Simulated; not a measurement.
# Band extrema and thermoelectric coefficients of SnS2 (Berndtite-2T)

Wanted: the gap, valleys, effective masses and constant-relaxation-time transport of SnS2 (Berndtite-2T).

Program: an electronic-structure code. Level of theory: DFT PBEsol, scalar-relativistic, plane waves, norm-conserving pseudopotentials. Results are calculated unless marked as measured.

Report form: the programs' logs are mostly left out.

The database entry behind the starting cell differs from later determinations by our own check (c about 0.5 % short), so it need not match the best structure at ambient conditions.

**1. Starting point**

The structure is trigonal, space group P-3m1 (No. 164). Conventional cell: a = 3.639 Å, b = 3.639 Å, c = 5.868 Å, α = 90.00°, β = 90.00°, γ = 120.00°. Nearest to Sn lie 6 S at 2.56 Å. Nearest to S lie 3 Sn at 2.56 Å. Farther neighbours and most contacts between anions are not listed.

**2. A first look on a coarse mesh**

A coarse mesh with broad smearing shows cheaply whether there is a gap and how far the cell is from rest. The later settings follow from it.

The input, input.yaml:

```yaml
crystal:
  lattice:
    - [3.639, 0.0, 0.0]
    - [-1.8195, 3.151466, 0.0]
    - [0.0, 0.0, 5.868]
  atoms:
    - { symbol: Sn, position: [0.0, 0.0, 0.0] }
    - { symbol: S, position: [0.333333, 0.666667, 0.25] }
    - { symbol: S, position: [0.666667, 0.333333, 0.75] }
kpoints:
  mp_grid: { grid: [6, 6, 4] }
hamiltonian:
  xc: pbesol
  pseudopotentials: { kind: nc }
scf:
  occupations: { method: gaussian, width: 0.05 }
output:
  forces: true
  stress: true
  eigenvalues: true
```

Launch:

```console
$ dft run input.yaml --threads 8 --pin off --max-ram 14336MiB --backend cpu --events-out ev --progress --plain --runs-dir out
```

Wall time 0.6 s (8 threads of Arm Neoverse V2, shared host); peak memory 0.55 GiB.

A gap read on the k-mesh alone can miss the band edges.

This step gave:

```
free energy                         : -2741.2434 eV
pressure                            : 1.195 GPa
energy per atom                     : -913.7478 eV
volume per atom                     : 22.43 Å³
VBM k                               : 0, 0, 0
CBM k                               : 0, -0.5, 0.25
gap on the ground-state mesh        : 1.368 eV
direct gap on the ground-state mesh : 1.853 eV
```

Force by atom:

```csv
atom,x (eV/Å),y (eV/Å),z (eV/Å),size
Sn1,0.0000,0.0000,0.0000,0.0000
S2,0.0000,0.0000,0.0980,0.0980
S3,0.0000,0.0000,-0.0980,0.0980
```

The cell starts compressed (1.2 GPa), and the mesh shows a gap of 1.37 eV.

**3. Run at the given cell**

The cell keeps its given size, so that the results do not carry the functional's error in volume. The ions relax in it.

input.yaml, the sections that differ from step 2:

```yaml
kpoints:
  mp_grid: { grid: [9, 9, 6] }
scf:
  occupations: { method: gaussian, width: 0.02 }
output:
  forces: true
  stress: true
  eigenvalues: true
  populations: true
  write_density: true
  write_potential: true
  elf: true
  volumetric_format: npy
relax:
  adjacent_minimum: "off"
  f_tol: 0.001
  max_steps: 60
# crystal, hamiltonian: as in step 2
```

Elapsed: 6.4 s, on 8 threads; peak memory 0.67 GiB; 48 s of CPU time.

Step by step:

```csv
step,energy less that of the first step (eV),largest force component (eV/Å)
1,0.0000,0.1039
2,0.0002,0.1150
3,-0.0010,0.0012
4,-0.0010,0.0012
5,-0.0010,0.0000
```

Relaxation step 2 was tried and not accepted.

Forces are held to the 12 operations that the run works with; a distortion that breaks them can't arise in this run.

Final coordinates:

```
Sn S
1.0
     3.63900    0.00000    0.00000
    -1.81950    3.15147    0.00000
     0.00000    0.00000    5.86800
Sn S
1 2
Cartesian
  0.0000 0.0000 0.0000
  0.0000 2.1010 1.4763
  1.8195 1.0505 4.3917
```

Numbers from this step:

| Quantity | Value |
| --- | --- |
| free energy | -2741.2509 eV |
| pressure | 0.7365 GPa |
| energy per atom | -913.7503 eV |
| VBM k | 0, 0.1111, 0 |
| CBM k | 0, 0.4444, 0.3333 |
| gap on the ground-state mesh | 1.282 eV |
| direct gap on the ground-state mesh | 1.848 eV |

Valence density in the ac plane at fractional y = 0.000, with atoms of Sn within 0.2 Å of it. It is the smooth field of the valence electrons, not physical close to the nuclei.

Ten steps, logarithmic in the rise over the least value, from '_' (0.0 e/Å³) to '@' (7.0 e/Å³), each cell a mean:
```
@@@@@@++--::::::::--==**@@@@
@@@@##==----::::::----++##@@
##**++----------------==++**
==--------------------------
::::::::------==------::::::
......::::----------::::....
........::--------::::......
______....::::::::::....____
________....::::......______
__________..........________
____________......__________
__________........__________
________..............______
______....::::::::::....____
____....::::------::::....__
......::::----------::::....
::::::::------==------::::::
----------------------------
++++==------------------==++
@@%%**==----::::::----++##%%
@@@@%%++--::::::::--==**@@@@
++@@@@**==::::::::--==##@@@@
```
Columns run along a (3.6 Å), rows up along c (5.9 Å). Atoms in or near the plane, at fractional coordinates: Sn at (0.00, 0.00).

ELF in the ac plane at fractional y = 0.000, with atoms of Sn within 0.2 Å of it. It is the smooth field of the valence electrons, not physical close to the nuclei.

Ten even steps from '0' (0.01) to '9' (0.76), each cell a mean:
```
13532322232352
45423444443245
43234666664223
22246888876322
22357899986422
11247999986321
00136899986310
00025799875200
00013466542100
00001122110000
00000000000000
00000111110000
00012355432000
00024788864100
00136899986210
11247999986311
22357999986422
22346889886422
32235677765323
55323444443245
24522322232353
01532211222441
```
Columns run along a (3.6 Å), rows up along c (5.9 Å). Atoms in or near the plane, at fractional coordinates: Sn at (0.00, 0.00).

Electrostatic potential energy in the ac plane at fractional y = 0.000, with atoms of Sn within 0.2 Å of it. With pseudopotentials it is smooth inside the atoms' cores, unlike the true potential.

Values in eV, 22 rows by 14 columns, each cell a mean:
```
 -4   2  -2 -12  -2   6   9   9   8   4  -4 -11   1   0
  2  -1 -10  -8   2   7   9   9   8   6   0 -11  -7   0
-11 -12  -9   0   5   7   8   8   8   7   4  -3 -10 -11
 -4  -2   2   5   7   7   7   7   7   8   7   4   1  -3
  5   5   7   8   8   7   6   5   6   8   8   8   6   5
  9   9  10  10   9   8   6   5   6   8   9  10   9   9
 11  11  11  11  10   9   7   7   8   9  10  11  11  11
 12  12  12  12  11  10   9   9  10  10  11  12  12  12
 12  12  12  12  12  12  11  11  11  12  12  12  12  12
 13  13  13  13  13  12  12  12  12  12  13  13  13  13
 13  13  13  13  13  13  13  13  13  13  13  13  13  13
 13  13  13  13  13  12  12  12  12  12  13  13  13  13
 13  13  12  12  12  12  12  11  12  12  12  12  13  13
 12  12  12  12  11  11  10  10  10  11  12  12  12  12
 11  11  11  11  10   9   8   7   8   9  11  11  11  11
 10  10  10  10   9   8   6   6   7   8  10  10  10  10
  6   7   8   9   8   7   6   5   6   8   9   8   8   7
 -2   0   3   6   7   7   7   6   7   8   7   5   2  -1
-12 -11  -6   2   6   7   8   8   8   7   5   0  -7 -11
  0  -4 -11  -6   2   7   9   9   8   6   1  -9 -10  -2
 -1   3  -3 -11  -1   6   9   9   8   5  -3 -12   0   2
-11  -2   1 -12  -3   5   9   9   8   4  -5 -10   3  -5
```
Columns run along a (3.6 Å; values clipped at the 3rd and 97th percentile), rows up along c (5.9 Å). Atoms in or near the plane, at fractional coordinates: Sn at (0.00, 0.00).

**4. Band mesh and path**

A mesh of 18×18×8 points at fixed density shows where the extrema lie and feeds the interpolation.

The input, input.yaml:

```yaml
crystal:
  lattice:
    - [3.6389997434, 0.0, 0.0]
    - [-1.8194998717, 3.1514662222, 0.0]
    - [0.0, 0.0, 5.868]
  atoms:
    - { symbol: Sn, position: [0.0, 0.0, 0.0] }
    - { symbol: S, position: [0.3333333333, 0.6666666667, 0.2515792016] }
    - { symbol: S, position: [0.6666666667, 0.3333333333, 0.7484207984] }
kpoints:
  mp_grid: { grid: [9, 9, 6] }
  band_path:
    path:
      - [[0.0, 0.0, 0.0], [0.5, 0.0, 0.0], [0.33333333, 0.33333333, 0.0], [0.0, 0.0, 0.0], [0.0, 0.0, 0.5], [0.5, 0.0, 0.5], [0.33333333, 0.33333333, 0.5], [0.0, 0.0, 0.5]]
      - [[0.5, 0.0, 0.5], [0.5, 0.0, 0.0]]
      - [[0.33333333, 0.33333333, 0.5], [0.33333333, 0.33333333, 0.0]]
    npoints: 8
hamiltonian:
  xc: pbesol
  pseudopotentials: { kind: nc }
scf:
  occupations: { method: gaussian, width: 0.01 }
  n_extra_bands: 9
output:
  eigenvalues: true
  boltztrap: { nscf_kmesh: [18, 18, 8] }
checkpoint:
  read: start.run
  write: ck
  compress: false
  write_wavefunctions: false
  write_every: 100000
```

Run time: 6.5 s. Hardware: 8 threads; peak memory 0.93 GiB.

The electronic bands at the labelled points (eV, zero at the Fermi level of the run; v1 is the highest filled band, c1 the lowest empty one):

```csv
point,v4,v3,v2,v1,c1,c2,c3,c4
Γ,-1.28,-1.00,-1.00,-0.64,1.21,2.89,4.72,4.72
halfway,-2.87,-2.52,-0.84,-0.78,1.90,3.93,5.43,5.54
M,-3.46,-3.21,-1.75,-0.93,1.01,3.69,5.11,5.36
halfway,-3.86,-3.41,-1.86,-1.79,1.37,5.04,5.30,6.00
K,-4.25,-3.91,-2.12,-2.12,1.26,6.21,6.21,7.03
halfway,-3.98,-1.94,-1.84,-0.80,2.08,5.00,5.00,5.71
Γ,-1.28,-1.00,-1.00,-0.64,1.21,2.89,4.72,4.72
halfway,-1.33,-1.33,-0.92,-0.92,1.94,2.94,4.58,4.58
A,-1.37,-1.37,-0.85,-0.85,2.43,2.97,4.45,4.45
halfway,-2.37,-2.29,-2.00,-1.05,1.63,4.40,5.53,5.70
L,-3.04,-2.49,-1.41,-1.31,0.76,3.89,4.74,5.59
halfway,-4.13,-3.28,-1.22,-1.04,1.65,4.38,5.15,5.53
H,-4.80,-4.31,-1.00,-1.00,2.36,4.55,4.55,6.31
halfway,-3.29,-2.44,-1.53,-1.42,2.06,4.61,5.61,5.66
A,-1.37,-1.37,-0.85,-0.85,2.43,2.97,4.45,4.45
jump to L,-3.04,-2.49,-1.41,-1.31,0.76,3.89,4.74,5.59
halfway,-3.13,-3.06,-1.40,-1.12,0.72,3.78,5.45,5.74
M,-3.46,-3.21,-1.75,-0.93,1.01,3.69,5.11,5.36
jump to H,-4.80,-4.31,-1.00,-1.00,2.36,4.55,4.55,6.31
halfway,-4.57,-4.12,-1.55,-1.55,1.78,5.32,5.32,6.69
K,-4.25,-3.91,-2.12,-2.12,1.26,6.21,6.21,7.03
```

On this path the gap is indirect, 1.30 eV, with the valence top between K and Γ and the conduction bottom between L and M. The least direct gap is 1.84 eV.

**5. Search between mesh points**

An extremum need not lie on a mesh point. Small steps around each candidate give slope and curvature, and a Newton step moves towards the true extremum.

input.yaml, the sections that differ from step 4:

```yaml
kpoints:
  mp_grid: { grid: [9, 9, 6] }
output:
  eigenvalues: true
  eigenstates:
    kpoints:
      - [0.0, 0.444444444, 0.375]
      - [0.032075015, 0.428406937, 0.375]
      - [0.0, 0.472222222, 0.375]
      - [0.0, 0.444444444, 0.426721957]
      - [0.022680461, 0.452746069, 0.375]
      - [0.022680461, 0.413462359, 0.375]
      - [0.022680461, 0.433104214, 0.411572946]
      - [0.022680461, 0.433104214, 0.338427054]
      [... 30 more points cut here ...]
# crystal, hamiltonian, scf, checkpoint: as in step 4
```

Run time: 2 s. Hardware: 8 threads; peak memory 0.64 GiB; 15 s of CPU time.

**6. Search between mesh points**

input.yaml, the sections that differ from step 5:

```yaml
output:
  eigenvalues: true
  eigenstates:
    kpoints:
      - [0.0, 0.455006557, 0.321880991]
      - [0.010691672, 0.449660721, 0.321880991]
      - [0.0, 0.464265816, 0.321880991]
      - [0.0, 0.455006557, 0.339121644]
      - [0.007560154, 0.457773765, 0.321880991]
      - [0.007560154, 0.444679195, 0.321880991]
      - [0.007560154, 0.45122648, 0.334071974]
      - [0.007560154, 0.45122648, 0.309690009]
      [... 30 more points cut here ...]
# crystal, kpoints, hamiltonian, scf, checkpoint: as in step 5
```

Run time: 2 s. Hardware: 8 threads; peak memory 0.64 GiB.

**7. Effective masses**

Central differences along 13 directions give the curvature at each extremum. Two step lengths are used, which the caption names.

input.yaml, the sections that differ from step 6:

```yaml
output:
  eigenvalues: true
  eigenstates:
    kpoints:
      - [0.0, 0.456712974, 0.327208083]
      - [0.004633318, 0.454396314, 0.327208083]
      - [0.0, 0.460725545, 0.327208083]
      - [0.0, 0.456712974, 0.334679453]
      - [0.003276251, 0.457912165, 0.327208083]
      - [0.003276251, 0.452237532, 0.327208083]
      - [0.003276251, 0.455074848, 0.33249114]
      - [0.003276251, 0.455074848, 0.321925027]
      [... 204 more points cut here ...]
# crystal, kpoints, hamiltonian, scf, checkpoint: as in step 6
```

Wall time 4.9 s (8 threads); peak memory 0.82 GiB; 37 s of CPU time.

Numbers from this step:

* gap: 1.261 eV
* least direct gap at the extrema: 1.841 eV

Principal masses from central differences at 0.008 and 0.03 1/Å; none where several bands meet, where no mass tensor could be fitted or where the gap at the point is too small for a parabola. Band extrema:

```csv
band,point,k1,k2,k3,valleys in the zone,degeneracy,E - E_VBM (eV),direct gap there (eV),m1 (m_e),m2 (m_e),m3 (m_e),DOS mass of one valley (m_e),conductivity mass (m_e),non-parabolicity (1/eV)
conduction,"(0,0.46,0.33)",0,0.4567,0.3272,6,1,1.261,1.841,0.227,0.496,0.718,0.432,0.384,-
conduction,Γ,0,0,0,1,1,1.831,1.85,0.165,0.165,0.205,0.177,0.176,-
conduction,K,0.3333,0.3333,0,2,1,1.885,3.385,0.448,1,1,0.765,0.709,-
valence,Γ-K 0.21,0.0687,0.0687,0,6,1,0,2.614,0.358,2.84,5.41,1.77,0.902,-
```

Cartesian directions of the cell. Directional masses, by row:

```csv
band,point,branch from the edge,offset from the edge (eV),m along 100 (m_e),m along 010 (m_e),m along 001 (m_e),m along 110 (m_e),m along 101 (m_e),m along 011 (m_e),m along 111 (m_e)
conduction,"(0,0.46,0.33)",1,0,0.227,0.719,0.496,0.344,0.311,0.584,0.383
conduction,Γ,1,0,0.165,0.165,0.205,0.165,0.183,0.183,0.176
conduction,K,1,0,0.999,0.999,0.448,0.999,0.619,0.619,0.709
valence,Γ-K 0.21,1,0,2.12,3.59,0.389,4.77,1.08,0.564,1.2
```

The refined gap is 1.261 eV, 22 meV under the value on the ground-state mesh, which misses an extremum.

(Continued in part 2 of 2.)

[Launcher and loader lines and one remark on files are left out of these logs.]

[Logs are printed without paths, hosts, clocks, repeated set-up lines and the standing remarks that a program may print on its own settings, such as how far it seeks lower states.]

[Hosts, paths, dates, database ids (printed as entryN), source tags and the programs' standing remarks are cut or masked in the printed files.]
